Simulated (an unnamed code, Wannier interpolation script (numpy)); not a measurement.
# MgCd: cost and accuracy of the Hall conductivities, part 2 of 2

Cheaper and tighter settings are run for MgCd. Which results move, and what do they cost?

unnamed code; PBEsol, plane waves, spinors with spin–orbit coupling; Wannier interpolation.

So far. Step 8 (Self-consistent run, the unnamed code): The run, held to time reversal, converged; its Fermi energy lies at 10.14 eV on this program's zero. Step 8 (Self-consistent run, the unnamed code): Against the run before, the free energy moves by 14 meV an atom.

### 9. Wannier functions

Level of this step: PBEsol plane-wave DFT on spinors with spin-orbit coupling, PAW potentials; Wannier functions (unnamed code).

The Wannier step is made anew for this run.

Trial orbitals: Mg 3s, Mg 3p, Cd 5s, Cd 5p and Cd 4d (26 spinor functions). The windows are counted from the Fermi energy of the run before: outer to 32.0 eV above it, frozen to 4.0 eV.

input.yaml reads:

```yaml
crystal:
  lattice:
    - [1.6124705897, 0.930960329, 4.8171001975]
    - [-1.6124705897, 0.930960329, 4.8171001975]
    - [0.0, -1.8619206581, 4.8171001975]
  atoms:
    - { symbol: Mg, position: [0.5, 0.5, 0.5] }
    - { symbol: Cd, position: [0.0, 0.0, 0.0] }
kpoints:
  mp_grid: { grid: [10, 10, 10] }
scf:
  occupations: { method: fermi_dirac, width: 0.05 }
  n_extra_bands: 14
  max_iter: 120
hamiltonian:
  xc: pbesol
magnetization:
  noncollinear: true
  spin_orbit: true
checkpoint:
  read: ck
output:
  wannier:
    kmesh: [6, 6, 6]
    projections:
      - { species: Mg, l: s, shell: 3 }
      - { species: Mg, l: p, shell: 3 }
      - { species: Cd, l: s, shell: 5 }
      - { species: Cd, l: p, shell: 5 }
      - { species: Cd, l: d, shell: 4 }
    seedname: w
    disentanglement: { window: [0.62, 42.13], frozen_window: [0.62, 14.14] }
```

On the command line:

```bash
> dft run input.yaml --threads 4 --pin off --max-ram 9216MiB --backend cpu --events-out ev --progress --plain --runs-dir out
```

Numbers of over 12 decimals in the logs are rounded to 6 here.

Log:

```text
[...]
Crystal: 2 atoms, lattice volume = 43.387 Å³
Basis set: ecut = 420 eV, 863 PW (Γ), FFT grids on a1−a3, a2−a3, a3
Bands: 44, of which v1, the nominal top of the filled ones, is band 30 counted from 1 (29 counted from 0)
Symmetry: 12 space group operations + 12 with time reversal
[...]
k-points: 116 of 1000
[...]
k-point 0: bands = [... 26 lower, 2.1377, 2.1377, 8.6608, 8.6608, 10.0100, 10.0100, 21.3388, 21.3388, ... 10 higher]
  k-point 1: bands = [... 26 lower, 2.3483, 2.3483, 8.7678, 8.7678, 10.3184, 10.3184, 18.8719, 18.8719, ... 10 higher]
  k-point 2: bands = [... 26 lower, 3.0098, 3.0098, 9.1220, 9.1220, 11.1726, 11.1726, 15.7448, 15.7448, ... 10 higher]
  k-point 115: bands = [... 26 lower, 3.4901, 3.4901, 4.4889, 4.4889, 16.4828, 16.4828, 18.4580, 18.4580, ... 10 higher]
[key lines of the parts left out:]
SCF converged after 2 iterations
Magnetization: |M| = 0.0000 μB,  M = (+0.0000, +0.0000, +0.0000) μB
Free energy (F): -10098.915937 eV
Fermi energy:    10.140767 eV
```

The job ended after 20 s (4 threads of Intel Xeon 6975P-C (Granite Rapids), shared host; peak memory 1.2 GiB; 57 s of CPU time).

The run warns that some states missed the solver's threshold; the test on the path below shows whether that reached the model.

The run wrote the overlaps, projections and energies for the next step.

### 10. Berry-phase sums

The script again builds its own model from the overlaps and sums it.

berry.in reads:

```
seed = w
model = projections
fermi_energy = 10.14077
temperature = 300
threads = 4
electrons = 14
meshes = 24 24 24  48 48 48  78 78 78
reduce_mesh = true
outer_window = 0.62 41.35
frozen_window = 0.62 14.14
subspace_iterations = 15
spread_steps = 150
start = atomic
broadening = 0.1
bands_file = bands.tsv
path = 0 0 0  0.5 0.5 0.5  0.80843331 0.19156669 0.5  0.5 -0.19156669 0.19156669  0.5 -0 -0  0 0 0
check_window = 1.5
```

On the command line:

```bash
> python berry.py berry.in
```

Log:

```text
Wannier interpolation of Berry-phase quantities

 bands 82, functions 26, k-points 216 (6 6 6), neighbours 8
 states in the outer window: 56 to 64; frozen: 14 to 20
 subspace: Omega_I = 28.5105 A^2 after 15 iterations; least singular value of the projections 1.31e-01; spread descent 43 steps; share on the trial orbitals 0.9890
 total spread 46.2502 A^2
   n      centre (A)                     spread (A^2)
   1    0.0000    0.0000    7.2257     2.5536
   2    0.0000    0.0000    7.2257     2.5536
   3    0.0000    0.0000    7.2257     2.3280
   4    0.0000    0.0000    7.2257     2.3280
   5    0.0000    0.0000    7.2257     2.7638
   6    0.0000    0.0000    7.2257     2.7638
[...]
sums are averaged over 24 operations of the point group (12 with time reversal)
 Fermi level of the model for 14 electrons at 300 K: 10.1453 eV (+5 meV from the typed one)

 bands on the path within 1.5 eV of the Fermi level: miss against the run's own, r.m.s. 46.7 meV, largest 278 meV (494 levels)
 model ready after 18 s

 anomalous Hall conductivity at the Fermi level (S/cm)
   mesh            T = 0: yz          zx          xy    |  T: yz          zx          xy       seconds   points summed
   24   24   24          0.0         0.0         0.0  |         0.0         0.0         0.0       5.3     13824
   48   48   48          0.0         0.0         0.0  |         0.0         0.0         0.0       5.4     14040
   78   78   78          0.0         0.0         0.0  |         0.0         0.0         0.0      17.8     49896
 mesh 24 24 24: spin Hall z:xy x:yz y:zx     -32.3     185.0     173.8; orbital    -145.6       4.8     346.9; Nernst   0.000   0.000   0.000
 mesh 48 48 48: spin Hall z:xy x:yz y:zx     -30.4     177.9     168.0; orbital    -108.5      62.0     446.8; Nernst   0.000   0.000   0.000
 mesh 78 78 78: spin Hall z:xy x:yz y:zx     -32.9     178.3     169.0; orbital    -125.2      60.6     431.3; Nernst   0.000   0.000   0.000
 largest part removed by the averaging on the shifted mesh 24 24 24 (noise of model and mesh): ahc 0, shc 43, ohc 89

 at the Fermi level, T = 300 K: states below 14.000, density of states 0.839 /eV a cell
[...]
plasma energies xx yy zz (eV):    9.165    9.165    8.226
[...]
spin Hall conductivity ((hbar/e) S/cm); rows current, columns field
   x       -15.5        0.0        0.0
             0.0       15.5      178.3
             0.0     -169.0        0.0
   y         0.0       15.5     -178.3
            15.5        0.0        0.0
           169.0        0.0        0.0
   z         0.0      -32.9        0.0
            32.9        0.0        0.0
             0.0        0.0        0.0
 orbital (atom-centred) Hall conductivity ((hbar/e) S/cm); rows current, columns field
   x        28.2        0.0        0.0
             0.0      -28.2       60.6
             0.0     -431.3        0.0
   y         0.0      -28.2      -60.6
           -28.2        0.0        0.0
           431.3        0.0        0.0
   z         0.0     -125.2        0.0
           125.2        0.0        0.0
             0.0        0.0        0.0
[...]
done after 46 s
```

The job ended after 46 s (4 threads; peak memory 0.9 GiB; 2.3 min of CPU time).

The model follows the run's bands within 1.5 eV of the Fermi energy to 47 meV r.m.s. and 278 meV at worst, inside the 50 and 400 meV that were set as limits.

On the meshes from coarse to fine the spin Hall component z:xy at 300 K reads -32, -30 and -33 (hbar/e) S/cm. The last step changes it by about 8 %.

### 11. Results

```json
{"comparison": "none obtained"}
```

**Reading.** Fewer than two runs gave values that stand (420 eV, SCF 6×6×6, Wannier 4×4×4: the model missed its limits and 420 eV, SCF 8×8×8, Wannier 5×5×5: the model missed its limits), so the series gives no comparison. In doubt for 420 eV, SCF 10×10×10, Wannier 6×6×6: the spin Hall value (on the coarsest mesh the averaging over the point group removed a part that isn't small against it).

[Logs and program files are shortened in this print: banners, set-up blocks, solver, clock and traceback lines can be left out without a mark of their own.]

[Logs are printed without paths, hosts, clocks, repeated set-up lines and the standing remarks that a program may print on its own settings, such as how far it seeks lower states.]

[Hosts, paths, dates, database ids (printed as entryN), source tags and the programs' standing remarks are cut or masked in the printed files.]

[Where a cell is said to come from a database of computed structures, the database is the Materials Project.]

[Lattice constants of own cells that a recipe calls measured were typed without a cited source.]
